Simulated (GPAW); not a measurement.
Records of electronic-structure calculations.

**Core-hole calculation of the As K edge in As on a P site in MgGeP2**

The cell holds 16 atoms: 4 Ge, 1 As, 7 P and 4 Mg. Its edges and angles: a = 6.693 Å, b = 6.693 Å, c = 8.145 Å, α = 90.0°, β = 90.0°, γ = 75.0°. It derives from MgGeP2. As on a P site, neutral, in a 16-site supercell of MgGeP2, atoms relaxed.

```
method                        : X-ray absorption from dipole matrix elements to empty bands, plane-wave PAW PBE (and 2 further levels or steps)
program                       : GPAW 26.7.0
settings of one run           : absorber element As, edge K, core hole XCH, cutoff 400 eV, 2×2×2 k-mesh, smearing width 0.04 eV, charge keyword -1 e, hole distance 6.693 Å, k mesh spectrum 2×2×2, empty bands 165, core width tabulated 2.14 eV
cost                          : 7 runs, 5.1 min in all on 4 MPI ranks of Intel Xeon Platinum 8375C at 2.90GHz (Ice Lake), shared host (the runs of this entry)
notes                         : The script folds with a Gaussian, whereas the core hole’s own line is a Lorentzian, so the onset is too steep and the first peak too high. The mesh is coarse (0.49 Å⁻¹ between points), so small maxima may be mesh ripples.
absorber and edge             : As K, atom 5 of the ground-state input (counted from 1)
surroundings                  : 2 Ge at 2.41 Å and 2 Mg at 2.57 Å (distorted tetrahedral; the defect atom itself)
highest intensity below 23 eV : 4.4 eV above the zero, height 1.38
```

The As K edge of atom 5, with 2 Ge at 2.41 Å and 2 Mg at 2.57 Å (distorted tetrahedral; the defect atom itself), has its highest intensity of the first 23 eV at 4.4 eV above the zero, 1.4 times the mean level of the first 20 eV (Gaussian full width 2.14 eV up to 4 eV, rising linearly to 3.5 eV at 25 eV). The Ge K spectra of the 2 sites differ in shape by up to 3 % r.m.s. after the best shift, and their zeros spread over 0.04 eV.

[Logs are printed without paths, hosts, clocks, repeated set-up lines and the standing remarks that a program may print on its own settings, such as how far it seeks lower states.]

[Hosts, paths, dates, database ids (printed as entryN), source tags and the programs' standing remarks are cut or masked in the printed files.]

[Lists of maxima count a maximum above −3 eV only where it reaches 4 % of the highest in the window and stands out from its surroundings by 2 % of it (1.5 % where it reaches 55 %); shoulders and weaker maxima are passed over, and of the rest the first, up to two pre-edge ones and the few strongest are named.]
